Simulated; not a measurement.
# Thermal conductivity of cubic boron nitride at a boundary length of 30 nm: one mean free path against the spectrum

Cubic boron nitride is attractive for carrying heat away from small devices because its bulk crystal conducts heat very well. That conduction relies on phonons that travel far between collisions, and a narrow wire or a fine-grained film cuts their paths short. We ask how much conductivity is left at a boundary length of 30 nm, whether a single mean free path is enough to estimate it, and how warm a small channel then becomes.

## From bulk paths to bounded paths

A phonon brings to a given plane the energy of the place where it last collided, a distance of about $\Lambda$ away. Averaging over directions gives a factor 1/3, so in the relaxation-time picture

$$\kappa_0=\frac13\sum_i C_i v_i\Lambda_i ,$$

where $C_i$ is the heat capacity of mode $i$ per volume, $v_i$ its speed and $\Lambda_i$ its mean free path.

Walls add a collision rate $v_i/L$. Matthiessen's rule, which is an approximation, adds this to the internal rate $v_i/\Lambda_i$ as if the two were independent and the same everywhere in the cross-section. The path becomes

$$\Lambda_i'=\frac{\Lambda_i}{1+\Lambda_i/L},$$

and each mode's part of $\kappa_0$ is scaled by $1/(1+\Lambda_i/L)$. Let $F(\Lambda)$ be the share of $\kappa_0$ carried by paths below $\Lambda$. Collecting the modes into bins with shares $\Delta F_j$ gives

$$\kappa=\kappa_0\sum_j\frac{\Delta F_j}{1+\Lambda_j/L}.$$

For a round wire with fully diffuse walls, $L$ is the diameter (Casimir's length). In a fine-grained film it is an effective length of the order of the grain size, and longer if the grain boundaries let many phonons through.

## Data

The bulk values are computed in the local density approximation (LDA). Starting structures of one or more of the runs came from the Materials Project.

| quantity | symbol | value | unit | origin |
| --- | --- | --- | --- | --- |
| bulk conductivity at 300 K, population part, a third of the trace | $\kappa_0$ | 808.6 | W/(m K) | computed [1] |
| mean free path below which half of κ is carried | $\Lambda_{1/2}$ | 319 | nm | computed [1] |
| boundary length | $L$ | 30 | nm | setting of the run |
| length of a round wire of diameter L, heated at one end and cooled at the other | $\ell$ | 300 | nm | chosen condition |
| power | $P$ | 7 | µW | chosen condition |

[1] Computed: unnamed code, plane waves and PAW, LDA, three-phonon and isotope scattering, relaxation-time approximation, summed on a 29×29×29 mesh of wave vectors.

## One path for all phonons

The simplest estimate gives every phonon the path $\Lambda_{1/2}$:

$$\kappa_{\rm grey}=\frac{\kappa_0}{1+\Lambda_{1/2}/L}
=\frac{808.6\ \mathrm{W/(m\,K)}}{1+319/30}
=69.5\ \mathrm{W/(m\,K)} .$$

## The spectrum of paths

The next table divides $\kappa_0$ by half decades of path. Its first and last rows are open-ended; they are represented by the middle of the half decade just below 100 nm and just above 10000 nm.

Share of κ₀ carried by phonons in each half decade of mean free path (from the cumulative curve), and its suppression 1/(1 + Λ/L) at the geometric middle (computed: unnamed code, plane waves and PAW, LDA, three-phonon and isotope scattering, relaxation-time approximation, summed on a 29×29×29 mesh of wave vectors):

| from (nm) | to (nm) | share | Λ (nm) | 1/(1 + Λ/L) | product |
| --- | --- | --- | --- | --- | --- |
| 0 | 100 | 0.183 | 56.2 | 0.3480 | 0.0637 |
| 100 | 316 | 0.313 | 178 | 0.1442 | 0.0451 |
| 316 | 1000 | 0.264 | 562 | 0.0507 | 0.0134 |
| 1000 | 3160 | 0.120 | 1780 | 0.0166 | 0.0020 |
| 3160 | 10000 | 0.065 | 5620 | 0.0053 | 0.0003 |
| 10000 | end | 0.055 | 17800 | 0.0017 | 0.0001 |
| sum |  | 1.000 |  |  | 0.1246 |

With the sum from the table,

$$\kappa_{\rm spec}=808.6\ \mathrm{W/(m\,K)}\times0.1246=101\ \mathrm{W/(m\,K)} .$$

Paths below 100 nm carry less than a fifth of the bulk conductivity but supply half of what remains. The single path that would give the same result at this size is

$$\Lambda_{\rm eff}=L\left(\frac{1}{0.1246}-1\right)
=30\ \mathrm{nm}\times\left(\frac{1}{0.1246}-1\right)=211\ \mathrm{nm}.$$

## Heating of a small channel

Let the power $P$ enter one end of a round wire of diameter $L$ and length $\ell$ and leave at the other. Fourier's law gives

$$\Delta T=\frac{P\ell}{\kappa_{\rm spec}\,\pi L^2/4}
=\frac{(7\times10^{-6}\ \mathrm{W})(300\times10^{-9}\ \mathrm{m})}
{101\ \mathrm{W/(m\,K)}\times\pi(30\times10^{-9}\ \mathrm{m})^2/4}
=29.4\ \mathrm{K}.$$

With the bulk conductivity the same wire would show only

$$\Delta T_{\rm bulk}=29.4\ \mathrm{K}\times0.1246=3.66\ \mathrm{K}.$$

Fourier's law is reasonable here because every bounded path $\Lambda'$ is shorter than $L$, a tenth of the wire's length. If the heat were released evenly along the wire and removed at one end, the mean heat flow, and with it the temperature difference, would be half as large.

## Comparison with the mode-by-mode sum

| quantity | by hand | reference | unit | hand value less reference |
| --- | --- | --- | --- | --- |
| conductivity, one path | 69.5 | 96.5 (a) | W/(m K) | −27.0 (−28 %) |
| conductivity, binned spectrum | 101 | 96.5 (a) | W/(m K) | +4.5 (+4.7 %) |

(a) Full calculation: unnamed code, plane waves and PAW, LDA, three-phonon and isotope scattering, relaxation-time approximation, summed on a 29×29×29 mesh of wave vectors, a boundary rate v/L added to every mode.

The reference is a calculation, not a measurement, and it applies the same boundary rule to every mode. It therefore tests the replacement of the spectrum by one path or by bins, but not the rule itself.

The one-path estimate is too low by 28 %, because it gives the short-path phonons, which the walls suppress less, the same strong suppression as the rest. The binned sum is 4.7 % high, an error of its coarse bins. The finer spectrum of the full calculation shows that the first bin is responsible: about two thirds of its share comes from paths between roughly 70 and 100 nm, well above the path that represents it in the table. This overstates what survives by more than the whole excess, and the next bins, which are slightly too low, offset part of it.

The one-path error changes sign with size:

The run's values at all its boundary lengths, 300 K (computed: unnamed code, plane waves and PAW, LDA, three-phonon and isotope scattering, relaxation-time approximation, summed on a 29×29×29 mesh of wave vectors):

| L (nm) | κ (W/(m K)) | one-path model |
| --- | --- | --- |
| 10 | 38.3 | 24.6 |
| 100 | 220 | 193 |
| 300 | 374 | 392 |
| 1000 | 540 | 613 |
| 10000 | 736 | 784 |
| 100000 | 797 | 806 |

For small $L$ the sum tends to $\kappa_0L\sum_j\Delta F_j/\Lambda_j$, which favours short paths. For large $L$ the loss tends to $(\kappa_0/L)\sum_j\Delta F_j\Lambda_j$, which favours long ones. No single path can serve both limits.

## How far to trust the result

The bounded conductivity is less sensitive to the computed lifetimes than the bulk value. A relative change in a mode's lifetime changes its contribution by only $1/(1+\Lambda/L)$ times as much. If all lifetimes were 10 % too short, $\kappa_0$ would be 10 % too low, but the value at 30 nm only 2 to 3 %. An error of this sign is expected from the relaxation-time approximation, which counts momentum-conserving collisions as fully resistive.

The phonon interpolation also lacks the quadrupole terms of this piezoelectric crystal, which bear on the longest acoustic waves. Paths above 1000 nm carry about a quarter of $\kappa_0$ but supply only about 2 % of the sum at 30 nm, so such an error would affect the stated fall mainly through the bulk value.

The walls are the larger uncertainty. Partly specular reflection would raise the conductivity, while dopants or other defects would lower it. Contact resistance would add to the heating, and confinement would alter the phonon spectrum itself. The temperature differences are applications of the model and are not tested by the comparison.

## Rule of thumb

At a boundary length of 30 nm and 300 K, cubic boron nitride with diffuse walls keeps about one eighth of its bulk conductivity, and a channel heats about eight times as much as the bulk value suggests. The one-path formula with $\Lambda_{1/2}$ would leave only about one twelfth. In this crystal that formula is good to about 15 % for boundary lengths of 100 nm and more; near a tenth of $\Lambda_{1/2}$, two thirds of $\Lambda_{1/2}$ is the better single path. These fractions belong to this spectrum and temperature and should not be carried over to another material unchecked.

Wall times in the study that this comes from, which may hold more runs than are used here (LDA, BN, cutoff 420 eV), all on 1 × NVIDIA GB200 with 18 threads of Arm Neoverse V2, shared host:

| run | atoms | k-mesh | supercell | third-order supercell | dense mesh | runs | wall time |
| --- | --- | --- | --- | --- | --- | --- | --- |
| cell relaxation | 2 | 10×10×10 | – | – | – | 1 | 2.1 s |
| cell relaxation | 2 | 12×12×12 | – | – | – | 2 | 1.7 to 2.3 s each |
| finite-displacement phonons and thermal conductivity | 2 in the unit cell | 8×8×8 | 4×4×4 | 4×4×4 | 29×29×29 | 1 | 1.7 min |
